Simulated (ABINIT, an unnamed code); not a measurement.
# How the form of the self-energy moves the gap of TlSe (I4/mcm)

Aim: compare treatments of exchange, screening and correlation for the gap of TlSe (I4/mcm).

Calculated with ABINIT 10.8.3; LDA and many-body steps on it, plane waves.

### 1. Starting point

It takes space group I4/mcm (No. 140, tetragonal). Conventional cell: a = 8.020 Å, b = 8.020 Å, c = 6.971 Å, α = 90.00°, β = 90.00°, γ = 90.00°. Nearest to Tl lie 8 Se at 3.43 Å and 2 Tl at 3.49 Å. Nearest to Tl lie 4 Se at 2.67 Å. Nearest to Se lie 6 Tl at 2.67 to 3.43 Å. Farther neighbours and most contacts between anions are not listed.

The cell and positions come from the Crystallography Open Database and are kept as given unless a step says otherwise. Spin-orbit coupling is left out unless a step names it.

### 2. Empty states on the mesh, 2×2×2 mesh, 492 bands

This step: ABINIT 10.8.3; DFT, LDA, plane waves, norm-conserving pseudopotentials.

The sums over transitions need many empty states on a uniform mesh; this step solves for them.

Input file run.abi:

```
acell 3*1.0 Angstrom
rprim 
  -4.010000000000 4.010000000000 3.485500000000
  4.010000000000 -4.010000000000 3.485500000000
  4.010000000000 4.010000000000 -3.485500000000
ntypat 2
znucl 81 34
natom 8
typat 1 1 1 1 2 2 2 2
xred 
  0.250000000000 0.250000000000 0.000000000000
  0.750000000000 0.750000000000 0.000000000000
  0.750000000000 0.250000000000 0.500000000000
  0.250000000000 0.750000000000 0.500000000000
  0.678400000000 0.178400000000 0.856800000000
  0.178400000000 0.321600000000 0.500000000000
  0.321600000000 0.821600000000 0.143200000000
  0.821600000000 0.678400000000 0.500000000000
pp_dirpath "pseudos"
pseudos "Tl.upf, Se.upf"
ecut 48
ngkpt 2 2 2
nshiftk 1
shiftk 0 0 0
kptopt 1
chksymbreak 0
iscf -2
irdden 1
istwfk *1
nband 492
nbdbuf 44
tolwfr 1e-09
nstep 60
prtvol 0
indata_prefix "in"
outdata_prefix "out"
tmpdata_prefix "tmp"
```

On the command line:

```bash
> OMP_NUM_THREADS=4 mpirun -n 4 abinit run.abi > log
```

Numbers of over 12 decimals in the logs are rounded to 6 here.

Output:

```text
.Version 10.8.3 of ABINIT. v10.8.2 released Aug 2026.

 Symmetries : space group I4/m c m (#140); Bravais tI (body-center tetrag.)
[... echo of the input left out ...]
== DATASET  1 ==================================================================
-   mpi_nproc: 4, omp_nthreads: 4 (-1 if OMP is not activated)

--- !DatasetInfo
iteration_state: {dtset: 1, }
dimensions: {natom: 8, nkpt: 4, mband: 492, nsppol: 1, nspinor: 1, nspden: 1, mpw: 24073, }
cutoff_energies: {ecut:  48.0, pawecutdg:  -1.0, }
[...]
3.00447    3.02755    3.03327    3.04742    3.04752    3.05262    3.05275    3.05819
   3.06171    3.06225    3.06781    3.06971    3.07484    3.07762    3.08472    3.08674
   3.09738    3.10266    3.10514    3.11290
 prteigrs : prtvol=0 or 1, do not print more k-points.

== END DATASET(S) ==============================================================
================================================================================

 -outvars: echo values of variables after computation  --------
            nband         492
             nkpt           4
          spgroup         140
 [... the other variables as echoed above ...]

 Calculation completed.
```

Run time: 5.8 min. Hardware: 4 MPI ranks of Arm Neoverse V2, shared host; peak memory 1.4 GiB.

This step gave:

| Quantity | Value |
| --- | --- |
| gap | 0.4476 eV |
| k of the valence top | 0.5, 0.5, 0.5 |
| k of the conduction bottom | 0.5, 0.5, 0.5 |
| least direct gap | 0.4476 eV |
| k points computed | 4 |
| lowest point of the top converged band, above the valence top | 70.4897 eV |

On this mesh the gap is 0.448 eV.

The density comes from a self-consistent run that is not shown.

### 3. Screening, 2×2×2 mesh, 236 bands, screening to 141.5 eV

The RPA dielectric matrix is built and inverted for each q.

This step: RPA screening on LDA, plane waves, norm-conserving pseudopotentials.

Edit run.abi of step 2 so:

```diff
@@ -26,10 +26,11 @@
 chksymbreak 0
-iscf -2
-irdden 1
 istwfk *1
-nband 492
-nbdbuf 44
-tolwfr 1e-09
-nstep 60
-prtvol 0
+occopt 1
+irdwfk 1
+optdriver 3
+nband 236
+ecuteps 5.2
+inclvkb 2
+awtr 1
+symchi 1
 indata_prefix "in"
```

On the command line:

```bash
> OMP_NUM_THREADS=1 mpirun -n 16 abinit run.abi > log
```

Output:

```text
.Version 10.8.3 of ABINIT. v10.8.2 released Aug 2026.

 Symmetries : space group I4/m c m (#140); Bravais tI (body-center tetrag.)
[... echo of the input left out ...]
== DATASET  1 ==================================================================
-   mpi_nproc: 16, omp_nthreads: 1 (-1 if OMP is not activated)

--- !DatasetInfo
iteration_state: {dtset: 1, }
dimensions: {natom: 8, nkpt: 4, mband: 236, nsppol: 1, nspinor: 1, nspden: 1, mpw: 24073, }
cutoff_energies: {ecut:  48.0, pawecutdg:  -1.0, }
electrons: {nelect:   1.80000000E+02, charge:   0.00000000E+00, occopt:   1.00000000E+00, tsmear:   1.00000000E-02, }

 SCREENING: Calculation of the susceptibility and dielectric matrices

 Based on a program developped by R.W. Godby, V. Olevano, G. Onida, and L. Reining.
 Incorporated in ABINIT by V. Olevano, G.-M. Rignanese, and M. Torrent.
.Using double precision arithmetic ; gwpc =  8

[... cell and pseudopotentials left out ...]
--------------------------------------------------------------------------------

 ==== K-mesh for the wavefunctions ====
 Number of points in the irreducible wedge :     4
[... list of points left out ...]
 Together with 16 symmetry operations and time-reversal symmetry
 yields     8 points in the full Brillouin Zone.

 ==== Q-mesh for the screening function ====
 Number of points in the irreducible wedge :     4
[... list of points left out ...]
 Together with 16 symmetry operations and time-reversal symmetry
 yields     8 points in the full Brillouin Zone.

 setmesh: FFT mesh size selected  =    54x   54x   54
          total number of points  =       157464

 vcoul_init : cutoff-mode = AUXILIARY_FUNCTION
 q-points for optical limit:   1
     1)      0.000010    0.000020    0.000030

- screening: taking advantage of time-reversal symmetry
- Maximum band index for partially occupied states nbvw = 90
- Remaining bands to be divided among processors   nbcw = 146
- Number of bands treated by each node ~9

 Number of electrons calculated from density =  180.0000; Expected =  180.0000
 average of density, n =  0.118977
 r_s =    1.2613
 omega_plasma =   33.2726 [eV]

 calculating chi0 at frequencies [eV] :
  1    0.000000E+00    0.000000E+00
  2    0.000000E+00    3.327259E+01

--------------------------------------------------------------------------------
  q-point number  1        q = ( 0.000000, 0.000000, 0.000000) [r.l.u.]
--------------------------------------------------------------------------------
[... chi0 elements left out ...]
 For q-point:  0.000010 0.000020 0.000030
  dielectric constant =  11.0630
  dielectric constant without local fields =  12.9697

  Average fulfillment of the sum rule on Im[epsilon] for q-point    1 :     34.97  [%]
[... wings left out ...]
  q-point number  2        q = ( 0.500000, 0.000000, 0.000000) [r.l.u.]
--------------------------------------------------------------------------------
[... chi0 elements left out ...]
  Average fulfillment of the sum rule on Im[epsilon] for q-point    2 :     38.34  [%]

 [... 2 further q-points ...]
```

The job ended after 2.6 min (16 MPI ranks; peak memory 23 GiB; 41 min of CPU time).

This step gave:

```yaml
eps_infinity_with_local_fields_on_this_mesh_along_the_program_s_q_direction: 11.06
the_same_without_local_fields: 12.97
plasma_frequency: 33.27 eV
plane_waves_in_the_screening_matrix: 855
```

Local fields lower ε∞ by 15 %. On a Γ-centred mesh this coarse the value itself is usually too large, while a short band sum pulls it down.

### 4. G0W0, Godby-Needs plasmon pole

The self-energy is evaluated for the states that the input lists, and the levels follow from it, in one-shot runs by the linearised quasiparticle equation.

This step: G0W0 on LDA, plane waves, norm-conserving pseudopotentials.

Edit run.abi of step 3 so:

```diff
@@ -29,8 +29,17 @@
 irdwfk 1
-optdriver 3
+optdriver 4
 nband 236
+gwcalctyp 0
+ecutsigx 48
+symsigma 1
+nkptgw 2
+kptgw 
+  0.5000000000 0.5000000000 0.5000000000
+  0.0000000000 0.0000000000 0.0000000000
+bdgw 
+  89 92
+  89 92
 ecuteps 5.2
-inclvkb 2
-awtr 1
-symchi 1
+irdscr 1
+ppmodel 1
 indata_prefix "in"
```

Output:

```text
.Version 10.8.3 of ABINIT. v10.8.2 released Aug 2026.

 Symmetries : space group I4/m c m (#140); Bravais tI (body-center tetrag.)
[... echo of the input left out ...]
== DATASET  1 ==================================================================
-   mpi_nproc: 16, omp_nthreads: 1 (-1 if OMP is not activated)

--- !DatasetInfo
iteration_state: {dtset: 1, }
dimensions: {natom: 8, nkpt: 4, mband: 236, nsppol: 1, nspinor: 1, nspden: 1, mpw: 24073, }
cutoff_energies: {ecut:  48.0, pawecutdg:  -1.0, }
electrons: {nelect:   1.80000000E+02, charge:   0.00000000E+00, occopt:   1.00000000E+00, tsmear:   1.00000000E-02, }

 SIGMA: Calculation of the GW corrections

 Based on a program developped by R.W. Godby, V. Olevano, G. Onida, and L. Reining.
 Incorporated in ABINIT by V. Olevano, G.-M. Rignanese, and M. Torrent.
.Using double precision arithmetic ; gwpc =  8

[... cell and pseudopotentials left out ...]
--------------------------------------------------------------------------------

 ==== K-mesh for the wavefunctions ====
 Number of points in the irreducible wedge :     4
[... list of points left out ...]
 Together with 16 symmetry operations and time-reversal symmetry
 yields     8 points in the full Brillouin Zone.

 ==== Q-mesh for screening function ====
 Number of points in the irreducible wedge :     4
[... list of points left out ...]
 Together with 16 symmetry operations and time-reversal symmetry
 yields     8 points in the full Brillouin Zone.

 vcoul_init : cutoff-mode = AUXILIARY_FUNCTION
 q-points for optical limit:   1
     1)      0.000010    0.000020    0.000030
 setmesh: FFT mesh size selected  =    72x   72x   72
          total number of points  =       373248

 Number of electrons calculated from density =  180.0000; Expected =  180.0000
 average of density, n =  0.118977
 r_s =    1.2613
 omega_plasma =   33.2726 [eV]

 === KS Band Gaps ===
  >>>> For spin  1
   Minimum direct gap =   0.4476 [eV], located at k-point      :   0.5000  0.5000  0.5000
   Fundamental gap    =   0.4476 [eV], Top of valence bands at :   0.5000  0.5000  0.5000
                                       Bottom of conduction at :   0.5000  0.5000  0.5000
 SIGMA fundamental parameters:
 PLASMON POLE MODEL  1
 number of plane-waves for SigmaX                24073
 number of plane-waves for SigmaC and W            855
 number of plane-waves for wavefunctions         24073
 number of bands                                   236
 number of independent spin polarizations            1
 number of spinorial components                      1
 number of k-points in IBZ                           4
 number of q-points in IBZ                           4
 number of symmetry operations                      16
 number of k-points in BZ                            8
 number of q-points in BZ                            8
 number of frequencies for dSigma/dE                 9
 frequency step for dSigma/dE [eV]                0.25
 number of omega for Sigma on real axis              0
 max omega for Sigma on real axis  [eV]           0.00
 zcut for avoiding poles [eV]                     0.10

 EPSILON^-1 parameters (SCR file):
 dimension of the eps^-1 matrix on file            855
 dimension of the eps^-1 matrix used               855
 number of plane-waves for wavefunctions         24073
 number of bands                                   236
 number of q-points in IBZ                           4
 number of frequencies                               2
 number of real frequencies                          1
 number of imag frequencies                          1

 matrix elements of self-energy operator (all in [eV])

 Perturbative Calculation

--- !SelfEnergy_ee
iteration_state: {dtset: 1, }
kpoint     : [   0.500,    0.500,    0.500, ]
spin       : 1
KS_gap     :    0.448
QP_gap     :    0.788
Delta_QP_KS:    0.341
data: !SigmaeeData |
     Band     E0 <VxcDFT>   SigX SigC(E0)      Z dSigC/dE  Sig(E)    E-E0       E
       89   5.364 -14.204 -16.189   2.488   0.790  -0.266 -13.807   0.397   5.761
       90   6.393 -14.987 -15.973   1.678   0.803  -0.245 -14.432   0.555   6.948
       91   6.841 -10.718  -6.866  -2.768   0.827  -0.209  -9.822   0.896   7.736
       92   7.595 -14.750 -10.675  -2.494   0.807  -0.239 -13.474   1.276   8.872

--- !SelfEnergy_ee
iteration_state: {dtset: 1, }
kpoint     : [   0.000,    0.000,    0.000, ]
spin       : 1
KS_gap     :    1.943
QP_gap     :    2.715
Delta_QP_KS:    0.773
data: !SigmaeeData |
     Band     E0 <VxcDFT>   SigX SigC(E0)      Z dSigC/dE  Sig(E)    E-E0       E
       89   5.140 -14.744 -15.834   1.795   0.796  -0.257 -14.183   0.561   5.701
       90   5.407 -14.367 -16.266   2.403   0.791  -0.264 -13.968   0.398   5.806
       91   7.350 -14.219 -10.446  -2.324   0.808  -0.237 -13.048   1.171   8.521
       92   8.023 -15.212 -10.948  -2.550   0.797  -0.255 -13.847   1.365   9.388

== END DATASET(S) ==============================================================
================================================================================

 -outvars: echo values of variables after computation  --------
           etotal      0.0000000000E+00
            nband         236
             nkpt           4
          spgroup         140
 [... the other variables as echoed above ...]

 Calculation completed.
```

Run time: 21 s. Hardware: 16 MPI ranks; peak memory 8.8 GiB; 5.5 min of CPU time.

This step gave:

* G0W0 gap on the points computed: 0.7880 eV
* starting gap on the mesh: 0.4476 eV
* k of the valence top: 0.5, 0.5, 0.5
* k of the conduction bottom: 0.5, 0.5, 0.5
* Z at the valence top: 0.803
* Z at the conduction bottom: 0.827
* least direct G0W0 gap on the computed points: 0.7880 eV

The gap on the mesh goes from 0.45 eV to 0.79 eV, a correction of +0.34 eV.

### 5. G0W0, von der Linden-Horsch plasmon pole

Edit run.abi of step 4 so:

```diff
@@ -43,3 +43,3 @@
 irdscr 1
-ppmodel 1
+ppmodel 3
 indata_prefix "in"
```

Output:

```text
.Version 10.8.3 of ABINIT. v10.8.2 released Aug 2026.

 Symmetries : space group I4/m c m (#140); Bravais tI (body-center tetrag.)
[... echo of the input left out ...]
== DATASET  1 ==================================================================
-   mpi_nproc: 16, omp_nthreads: 1 (-1 if OMP is not activated)

--- !DatasetInfo
iteration_state: {dtset: 1, }
dimensions: {natom: 8, nkpt: 4, mband: 236, nsppol: 1, nspinor: 1, nspden: 1, mpw: 24073, }
cutoff_energies: {ecut:  48.0, pawecutdg:  -1.0, }
electrons: {nelect:   1.80000000E+02, charge:   0.00000000E+00, occopt:   1.00000000E+00, tsmear:   1.00000000E-02, }

 SIGMA: Calculation of the GW corrections

 Based on a program developped by R.W. Godby, V. Olevano, G. Onida, and L. Reining.
 Incorporated in ABINIT by V. Olevano, G.-M. Rignanese, and M. Torrent.
.Using double precision arithmetic ; gwpc =  8

[... cell and pseudopotentials left out ...]
--------------------------------------------------------------------------------

 ==== K-mesh for the wavefunctions ====
 Number of points in the irreducible wedge :     4
[... list of points left out ...]
 Together with 16 symmetry operations and time-reversal symmetry
 yields     8 points in the full Brillouin Zone.

 ==== Q-mesh for screening function ====
 Number of points in the irreducible wedge :     4
[... list of points left out ...]
 Together with 16 symmetry operations and time-reversal symmetry
 yields     8 points in the full Brillouin Zone.

 vcoul_init : cutoff-mode = AUXILIARY_FUNCTION
 q-points for optical limit:   1
     1)      0.000010    0.000020    0.000030
 setmesh: FFT mesh size selected  =    72x   72x   72
          total number of points  =       373248

 Number of electrons calculated from density =  180.0000; Expected =  180.0000
[...]
number of omega for Sigma on real axis              0
 max omega for Sigma on real axis  [eV]           0.00
 zcut for avoiding poles [eV]                     0.10

 EPSILON^-1 parameters (SCR file):
 dimension of the eps^-1 matrix on file            855
 dimension of the eps^-1 matrix used               855
 number of plane-waves for wavefunctions         24073
 number of bands                                   236
 number of q-points in IBZ                           4
 number of frequencies                               2
 number of real frequencies                          1
 number of imag frequencies                          1

 matrix elements of self-energy operator (all in [eV])

 Perturbative Calculation

--- !SelfEnergy_ee
iteration_state: {dtset: 1, }
kpoint     : [   0.500,    0.500,    0.500, ]
spin       : 1
KS_gap     :    0.448
QP_gap     :    0.752
Delta_QP_KS:    0.304
data: !SigmaeeData |
     Band     E0 <VxcDFT>   SigX SigC(E0)      Z dSigC/dE  Sig(E)    E-E0       E
       89   5.364 -14.204 -16.189   2.086   0.872  -0.147 -14.117   0.087   5.451
       90   6.393 -14.987 -15.973   1.345   0.878  -0.139 -14.672   0.315   6.708
       91   6.841 -10.718  -6.866  -3.161   0.897  -0.115 -10.099   0.619   7.460
[...]
--- !SelfEnergy_ee
iteration_state: {dtset: 1, }
kpoint     : [   0.000,    0.000,    0.000, ]
spin       : 1
KS_gap     :    1.943
QP_gap     :    2.866
Delta_QP_KS:    0.923
data: !SigmaeeData |
     Band     E0 <VxcDFT>   SigX SigC(E0)      Z dSigC/dE  Sig(E)    E-E0       E
[...]
91   7.350 -14.219 -10.446  -2.610   0.881  -0.135 -13.194   1.025   8.375
       92   8.023 -15.212 -10.948  -2.782   0.876  -0.141 -13.914   1.298   9.321

== END DATASET(S) ==============================================================
================================================================================

 -outvars: echo values of variables after computation  --------
           etotal      0.0000000000E+00
            nband         236
             nkpt           4
          spgroup         140
 [... the other variables as echoed above ...]

 Calculation completed.
```

It took 27 s on 16 MPI ranks; peak memory 7.9 GiB; 7 min of CPU time.

Numbers from this step:

- G0W0 gap on the points computed: 0.7520 eV
- starting gap on the mesh: 0.4476 eV
- k of the valence top: 0.5, 0.5, 0.5
- k of the conduction bottom: 0.5, 0.5, 0.5
- Z at the valence top: 0.878
- Z at the conduction bottom: 0.897
- least direct G0W0 gap on the computed points: 0.7520 eV

Against G0W0 in ABINIT (2×2×2 mesh, 236 bands, screening to 141.5 eV, Godby-Needs plasmon pole), the gap moves by −0.036 eV.

(Part 1 of 2 ends here.)

[Paths, hosts, dates, memory and timing lines, banners, echoed tables and standing remarks are left out of the program output.]

[Logs are printed without paths, hosts, clocks, repeated set-up lines and the standing remarks that a program may print on its own settings, such as how far it seeks lower states.]

[Runs of the session that timed out or met a known fault of the program may be left out.]

[Hosts, paths, dates, database ids (printed as entryN), source tags and the programs' standing remarks are cut or masked in the printed files.]

[G0W0 gaps are taken among the corrected bands and points alone; a level outside them can change the order at an edge.]

[Where the unnamed code stands beside ABINIT at settings called matched, ABINIT's density can come from a denser mesh and the files from another edition; pairs whose starting gaps differed by over 0.03 eV were left out, so agreement reads better than it is.]
